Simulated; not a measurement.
# Co_Mg in MgF2 (P4_2/mnm), charge −1, part 3 of 3

Aim: the structure, spin and electronic states of Co_Mg in MgF2 (P4_2/mnm) with charge −1. The model is a cell of 72 host atoms with 1 Mg taken out and 1 Co put in.

Plane-wave PAW DFT, PBEsol; relaxation and single points of a defect supercell at fixed charge in a uniform background.

So far. Step 2 (Relaxing the atoms, PBEsol): After 100 cycles the residual stands at 0.0021, against 0.25 at cycle 51 and a least value of 0.0013. The cap of 100 cycles in the input ended the loop.

### 4. Single point

Level of this step: plane-wave PAW DFT, PBEsol; single point of a charged defect supercell on the structure relaxed with PBEsol; PAW set soft_1.

The relaxed structure is kept and the sampling changed to a 2×2×2 shifted mesh. This run also reports how far each state near the gap is spread, and the spin density at the nuclei.

The sampling is now a 2×2×2 shifted mesh.

The input, qm1_M2.point/input.yaml:

```yaml
crystal:
  checkpoint: "../qm1_M2.relax_smeared.run"
  host: checkpoint
total_charge: -1
basis:
  ecutwfc: 420
  xc_grid: 2
hamiltonian:
  xc: pbesol
  pseudopotentials: { kind: paw, paw: { folder: soft_1 }, xc_functional: pbe }
kpoints:
  mp_grid: { grid: [2, 2, 2], shift: [0.5, 0.5, 0.5] }
magnetization:
  spin_polarized: true
  initial_magnetization: 2
  spin_locking: { lock_magnetization: hard }
scf:
  occupations: { method: fermi_dirac, width: 0.01 }
  max_iter: 100
output:
  forces: true
  eigenvalues: true
  charged_corrections:
    epsilon: [2.03, 2.03, 2.06]
    static_epsilon: [5.73, 5.73, 4.84]
    defect_position: [0.5, 0.5, 0.666667]
  eigenstates: { localisation: true }
  populations: true
  efg: {}
  band_densities: [{ bands: [v1, v1] }, { bands: [c1, c1] }]
  write_density: true
  write_potential: true
  volumetric_format: npy
checkpoint:
  read: "../qm1_M2.relax_smeared.run"
  write: "../qm1_M2.point.run"
  compress: false
  write_wavefunctions: false
  write_every: 100000
```

Run with:

```bash
$ dft run input.yaml --threads 4 --pin off --max-ram 15073MiB --backend cpu --events-out ev --progress --plain --runs-dir out
```

Numbers of over 12 decimals in the logs are rounded to 6 here.

The program printed:

```text
[...]
crystal.checkpoint: the structure is that of <dir>, a `relax` run, at its step 5: its result, under pbesol at a charge of -1 e; 72 atoms read, 1 with a starting moment; crystal.structure_sha256 for this input is
[...]
Crystal: 72 atoms, lattice volume = 791.292 Å³
Basis set: ecut = 420 eV, 15483 PW (Γ), exchange–correlation on 128×128×128 points (8 copies of the dense FFT grid, shifted against one another)
Bands: 365, of which v1, the nominal top of the filled ones, is band 292 counted from 1 (291 counted from 0)
Symmetry: 1 space group operations
[...]
k-points: 4 of 8 (time reversal used)
[...]
Stability of the state it starts from, as read at its close in the collinear treatment: not read negative (Ritz values of 1 − χ₀K, real part plus size of imaginary part, from 0.86 to 1.2, by its mixing steps under no symmetry); [...]
Starting moments: Σ|m| = 2 μB on 1 of 72 sites; this step starts from the density that it was given
[...]
iter 1 solved again at ethr=3.88e-8 eV; its pass at ethr=3.10e-3 eV (dr2=2.27e-4 eV) is discarded
[...]
SCF iter   5: F=-87597.860182 eV  HF=-87597.860182 eV  |F-HF|=3.84e-8  |Δ(HF+E_count)|=   2.38e-7  Δρ=2.70e-6 (↑1.76e-6 ↓2.70e-6)  dr2=7.65e-8  dr2_m=6.88e-9  M=2.000 μB ∫|m|=2.127 μB  ethr=1.71e-11  ⟨swp⟩=10.6  Hψ=18551  notcnv=0
SCF 1 converged in 5 iterations: F = -87597.860182 eV  dr2 = 7.65e-8
[...]
SCF converged after 5 iterations
Magnetization: 2.0000 μB (293.0000 up, 291.0000 down)
Absolute magnetization: 2.1244 μB (∫|ρ↑−ρ↓|, with the PAW one-centre terms)
[...]
Per-site moments (μB) at R_I (Å): [(-3.7753932935755724e-5, 0.815280), (-4.008164390853133e-5, 0.819532), (2.9502424242732547e-5, 0.815280), [... 69 left out ...]
Free energy (F): -87597.860182 eV
[...]
Internal energy: -87597.860133 eV  (E = F + TS)
E sigma→0 (E₀):  -87597.860158 eV
Entropy (-TS):   -0.000049 eV (-0.001 meV/atom)
Fermi energy:    9.627243 (↑ 9.083178, ↓ 9.635048) eV
[...]
--- Forces (eV/Å), atoms counted from 1 ---
  atom   1  Mg    -0.00134844    -0.00264848     0.00000603
  atom   2  Mg    -0.00092838     0.00028672    -0.00187018
  [... 12 atoms left out ...]
  atom  15  F      0.01140961     0.01171751    -0.00472303
  [... 12 atoms left out ...]
  atom  28  F     -0.00209262    -0.00094481     0.00605359
  [... 4 atoms left out ...]
  atom  33  F      0.00141767    -0.00332867     0.00002808
  atom  34  F      0.00218949     0.00339998    -0.00565748
  [... 13 atoms left out ...]
  atom  48  F     -0.00263189    -0.00287823     0.00518629
  [... 5 atoms left out ...]
  atom  54  F      0.00090187     0.00136712    -0.00590955
  [... 1 atom left out ...]
  atom  56  Mg     0.00037419    -0.00056060    -0.01219691
  [... 5 atoms left out ...]
  atom  62  Mg     0.00124705     0.00052678     0.01190359
  [... 5 atoms left out ...]
  atom  68  Co     0.00154196    -0.00030881     0.00067029
  [... 2 atoms left out ...]
  atom  71  F     -0.01263054    -0.01152815     0.00416578
  [... 1 atom left out ...]
  max |Σ_I F_I| component: 4.55e-6 eV/Å
--- PAW observables at the nuclei: V_zz in 10²¹ V/m², potentials from the cell's mean, atoms counted from 1 ---
  [... 28 lines on atoms farther from the defect left out ...]
  atom  15  F  V_zz =    -5.321977   η = 0.4033   by run symmetry: allowed
            electrostatic potential = -736.104278 V   contact ρ = 3114.918770 e/Å³   contact ρ_s (e/Å³): all electrons +0.325731, valence +0.358461
  [... 24 lines on atoms farther from the defect left out ...]
  atom  28  F  V_zz =    -5.102828   η = 0.5236   by run symmetry: allowed
[...]
atom  33  F  V_zz =    -5.217852   η = 0.3506   by run symmetry: allowed
[...]
atom  34  F  V_zz =    -5.102994   η = 0.5234   by run symmetry: allowed
[...]
atom  48  F  V_zz =    -5.102367   η = 0.5244   by run symmetry: allowed
[...]
atom  54  F  V_zz =    -5.101405   η = 0.5248   by run symmetry: allowed
[...]
atom  56  Mg V_zz =    +0.617435   η = 0.4352   by run symmetry: allowed
[...]
atom  62  Mg V_zz =    +0.617574   η = 0.4354   by run symmetry: allowed
[...]
atom  68  Co V_zz =    -3.543388   η = 0.7445   by run symmetry: allowed
[...]
atom  71  F  V_zz =    -5.321696   η = 0.4028   by run symmetry: allowed
[...]
F Makov-Payne    = n/a  (the rows are of the electrons' constant alone; dft place-levels tells what screens the charge)
[...]
--- Band table (eV; the first three rows and the last of 8) ---
[...]
[... further k-points left out ...]
--- Löwdin populations: 72 sites ---
  site symbol       q [e]    m [muB]
     0     Mg      8.3468    -0.0003
     1     Mg      8.3468    -0.0003
  [... 12 atoms left out ...]
    14      F      7.7425     0.0138
  [... 12 atoms left out ...]
    27      F      7.7518     0.0163
  [... 4 atoms left out ...]
    32      F      7.7771    -0.0002
    33      F      7.7518     0.0163
  [... 13 atoms left out ...]
    47      F      7.7518     0.0163
  [... 5 atoms left out ...]
    53      F      7.7518     0.0163
  [... 1 atom left out ...]
    55     Mg      8.3459    -0.0000
  [... 5 atoms left out ...]
    61     Mg      8.3459    -0.0001
  [... 5 atoms left out ...]
    67     Co     16.3024     1.9346
  [... 2 atoms left out ...]
    70      F      7.7425     0.0138
  [... 1 atom left out ...]
  spilling = 0.004389 (of n_electrons = 584.000000)
--- Band densities, each state counted as filled ---
  window                                       electrons  max residual (eV)  cut levels
  bands: [v1, v1]                    1.000000 + 1.000000             6.8e-6           0
  bands: [c1, c1]                    1.000000 + 1.000000             4.6e-4           0
```

Run time: 1.8 min. Hardware: 4 threads of Intel Xeon 6975P-C (Granite Rapids), shared host; peak memory 5.5 GiB.

Under PBEsol at a 2×2×2 shifted mesh the largest force component on this structure is 0.01 eV/Å.

States next to the filling edge at the first k-point, on the run's own zero (eigenstates.tsv). The participation number counts the atoms that a state is spread over, of 72; bands count from 0.

| spin | band | energy (eV) | occupation | participation | largest share on | share |
| --- | --- | --- | --- | --- | --- | --- |
| down | 285 | 2.175 | 1.00 | 10.0 | F34 | 0.16 |
| down | 286 | 2.203 | 1.00 | 8.4 | F54 | 0.17 |
| down | 287 | 2.324 | 1.00 | 12.2 | F54 | 0.13 |
| down | 288 | 9.324 | 1.00 | 1.3 | Co68 | 0.88 |
| down | 289 | 9.429 | 1.00 | 1.2 | Co68 | 0.90 |
| down | 290 | 9.553 | 1.00 | 1.2 | Co68 | 0.91 |
| down | 291 | 9.718 | 0.00 | 66.6 | Co68 | 0.04 |
| down | 292 | 10.875 | 0.00 | 5.9 | Co68 | 0.41 |
| down | 293 | 10.925 | 0.00 | 46.2 | Co68 | 0.07 |
| down | 294 | 11.022 | 0.00 | 4.4 | Co68 | 0.47 |
| down | 295 | 11.048 | 0.00 | 64.2 | F3 | 0.02 |
| up | 287 | 2.313 | 1.00 | 12.6 | F54 | 0.12 |
| up | 288 | 8.026 | 1.00 | 1.3 | Co68 | 0.88 |
| up | 289 | 8.205 | 1.00 | 1.2 | Co68 | 0.92 |
| up | 290 | 8.272 | 1.00 | 1.3 | Co68 | 0.87 |
| up | 291 | 8.347 | 1.00 | 1.2 | Co68 | 0.92 |
| up | 292 | 8.462 | 1.00 | 1.2 | Co68 | 0.92 |
| up | 293 | 9.706 | 0.00 | 70.0 | Co68 | 0.02 |
| up | 294 | 10.897 | 0.00 | 48.1 | Co68 | 0.06 |
| up | 295 | 10.945 | 0.00 | 55.8 | F53 | 0.03 |
| up | 296 | 11.044 | 0.00 | 62.8 | F3 | 0.03 |
| up | 297 | 11.896 | 0.00 | 46.8 | Co68 | 0.07 |

Under PBEsol at the first k-point of a 2×2×2 shifted mesh, the highest filled state is spin down, spread over 1 of 72 atoms, and the lowest empty one, 0.15 eV above it, is spin up, spread over 70 of 72 atoms.

Löwdin populations of the atoms near the centre, and their excess over far atoms of the same element, which can also hold differences between inequivalent host sites (the log counts sites from 0):

| atom | distance from the centre (Å) | electrons | excess |
| --- | --- | --- | --- |
| Co68 | 0.01 | 16.302 | - |
| F15 | 2.09 | 7.742 | -0.036 |
| F71 | 2.09 | 7.743 | -0.036 |
| F34 | 2.17 | 7.752 | -0.026 |
| F28 | 2.18 | 7.752 | -0.026 |
| F54 | 2.18 | 7.752 | -0.026 |
| F48 | 2.18 | 7.752 | -0.026 |
| Mg56 | 3.05 | 8.346 | -0.001 |

The largest moments in the atoms' spheres: Co68 1.82, F28 0.01, F48 0.01, F54 0.01, F34 0.01, F71 0.01 μB.

Contact couplings A = (2/3) μ0 ge μB gN μN ρs / (2S h), for each element's most abundant magnetic isotope:

| atom | isotope | distance from the centre (Å) | contact spin density (e/Å³) | A (MHz) |
| --- | --- | --- | --- | --- |
| Co68 | 59Co | 0.01 | -2.79 | -218.8 |
| F48 | 19F | 2.18 | 0.393 | 122.4 |
| F28 | 19F | 2.18 | 0.393 | 122.4 |
| F54 | 19F | 2.18 | 0.393 | 122.4 |
| F34 | 19F | 2.17 | 0.393 | 122.4 |
| F71 | 19F | 2.09 | 0.326 | 101.6 |
| F15 | 19F | 2.09 | 0.326 | 101.5 |
| F33 | 19F | 3.56 | -0.0320 | -10.0 |
| F53 | 19F | 3.56 | -0.0319 | -9.9 |
| F35 | 19F | 3.56 | -0.0308 | -9.6 |

Spin density in the ab plane at fractional z = 0.667, through the centre, with atoms of Mg and F and Co within 0.45 Å of it.

Ten even steps from '_' (0.0 e/Å³) to '@' (4.3 e/Å³), each cell a mean:
```
____________________________________________________
____________________________________________________
____________________________________________________
____________________________________________________
____________________________________________________
____________________________________________________
____________________________________________________
____________________________________________________
____________________________________________________
____________________________________________________
________________________..::..______________________
________________________++@@--______________________
________________________==++..______________________
____________________________________________________
____________________________________________________
____________________________________________________
____________________________________________________
____________________________________________________
____________________________________________________
____________________________________________________
____________________________________________________
____________________________________________________
____________________________________________________
____________________________________________________
```
Columns run along a (9.3 Å), rows up along b (9.3 Å). Atoms in or near the plane, at fractional coordinates: Mg at (0.00, 0.00), F at (0.34, 0.34), F at (0.15, 0.15), Mg at (0.00, 0.50), F at (0.35, 0.85), F at (0.15, 0.65), Mg at (0.50, 0.00), F at (0.85, 0.35), F at (0.65, 0.15), Co at (0.50, 0.50), F at (0.85, 0.85), F at (0.66, 0.66).

Valence density in the ab plane at fractional z = 0.667, through the centre, with atoms of Mg and F and Co within 0.45 Å of it. It is the smooth field of the valence electrons, not physical close to the nuclei.

Ten steps, logarithmic in the rise over the least value, from '_' (0 e/Å³) to '@' (34 e/Å³), each cell a mean:
```
%%++..________________::##%%++__________________::##
::..__________..::--::..::::..__________..::--::..::
____________..--++**==::________________::++**++::__
____________..==**##++::______________..--**##**::__
______________::==++--..________________::==++==..__
______....____....::..__________......__....::..____
____::--==::..________________..--==--..____________
__..==**##==::________________--**##**::____________
__..==**##++::______________..--**##++::____________
__..::====::..________..::::....--==--..____________
**--......__________..--**##++......____________..++
@@**..______________..++@@@@##--________________--##
%%++..______________..==%%@@**::________________::##
--..__________..::::..::====--..________..::--::..::
____________..--++++--........__________::++**++::__
____________..==####++::________________--**##**--__
____________..--++**==..________________::++**==::__
________..____..::::..____________..____..::::..____
____..----::..________________..----::..____________
__..--****==::________________--****++::____________
__..==**##++::______________..--**##++::____________
__..::==++--..______________..::==++--..____________
**--........__________..==++--........__________..==
@@**..________________--%%@@**..________________--%%
```
Columns run along a (9.3 Å), rows up along b (9.3 Å). Atoms in or near the plane, at fractional coordinates: Mg at (0.00, 0.00), F at (0.34, 0.34), F at (0.15, 0.15), Mg at (0.00, 0.50), F at (0.35, 0.85), F at (0.15, 0.65), Mg at (0.50, 0.00), F at (0.85, 0.35), F at (0.65, 0.15), Co at (0.50, 0.50), F at (0.85, 0.85), F at (0.66, 0.66).

Electrostatic potential energy in the ab plane at fractional z = 0.667, through the centre, with atoms of Mg and F and Co within 0.45 Å of it. With pseudopotentials it is smooth inside the atoms' cores, unlike the true potential.

Ten even steps from '0' (-45 eV) to '9' (11 eV), each cell a mean:
```
01689999998400168999999840
46899999878754689999987875
88999997214888899999831388
99999996103899999999710279
99999998436999999999843599
99999999889999999999998999
99965799999999996469999999
99611489999999972127999999
99511499999999972138999999
77755899999876787579999987
13789999999522379999999862
00689999998322159999999830
01689999998412269999999840
46899999988744589999987875
88999997336988999999832488
99999995103999999999710279
99999996225999999999842599
99999999879999999999988999
99976899999999997689999999
99621489999999972138999999
99510389999999961038999999
78744799999877884469999987
13789999998621378999999862
00689999998300068999999830
```
Columns run along a (9.3 Å; values clipped at the 3rd and 97th percentile), rows up along b (9.3 Å). Atoms in or near the plane, at fractional coordinates: Mg at (0.00, 0.00), F at (0.34, 0.34), F at (0.15, 0.15), Mg at (0.00, 0.50), F at (0.35, 0.85), F at (0.15, 0.65), Mg at (0.50, 0.00), F at (0.85, 0.35), F at (0.65, 0.15), Co at (0.50, 0.50), F at (0.85, 0.85), F at (0.66, 0.66).

From the caveats of place-levels on the PBEsol run of this state at a 2×2×2 shifted mesh, each cut to its opening words:

- charge −1 (2 μB): flagged: stability check not made

### 5. Results

- charge: −1
- total moment: 2.00 μB, locked in the input
- energy gained in the first finished relaxation of this state as set up: 1.52 eV, from the randomly displaced start
- largest displacement from the ideal sites: 0.18 Å
- neighbours of Co68: F 2.09, F 2.09, F 2.18, F 2.18, F 2.18, F 2.18 Å
- correction by place-levels, image charge and alignment (PBEsol): 0.34 eV
- move of Co68 off its site: 0.00 Å
- highest filled state at the first k-point: spin down, spread over 1 of 72 atoms
- lowest empty state at the first k-point: 0.15 eV above it, spin up, spread over 70 of 72 atoms
- largest moment in an atom's sphere: 1.82 μB on Co68
- largest contact hyperfine coupling: -219 MHz (59Co, Co68)

What this shows: At charge −1 the cell relaxes by 1.52 eV from its start (a figure that depends in part on that start) in its first finished relaxation; after the last one (PBEsol) atoms stand up to 0.18 Å from the ideal sites; at the first k-point the highest filled state is spread over 1 of 72 atoms and the lowest empty one lies 0.15 eV above it. place-levels (PBEsol) holds charge −1 at 2 μB (lowest) and 0 μB (1.38 eV over the lowest), and puts (0/−1) at 6.18 eV above the valence top, with a gap of 6.89 eV. The energy fell by 1.524 eV from the randomly displaced start; against the sites as typed, F28 ends farthest off, by 0.18 Å, once the mean shift is taken out. Against a neutral run at the same places, place-levels reads the difference in charge as narrow (0.89 Å where it is widest against the cell, wide from 1.61 Å); the carrier so read can be that of either run. Fixed occupations did not converge here, and a width of 0.01 eV did. Limits: PBEsol makes the gap too small and tends to spread out bound carriers.

[Logs are printed without paths, hosts, clocks, repeated set-up lines and the standing remarks that a program may print on its own settings, such as how far it seeks lower states.]

[Hosts, paths, dates, database ids (printed as entryN), source tags and the programs' standing remarks are cut or masked in the printed files.]

[A defect's name tells the site on which it was built; relaxed atoms can leave that site.]

[For some hosts the program warned that the k-mesh of the response run may be too coarse for force constants and the static dielectric constant; such warnings are not shown here.]
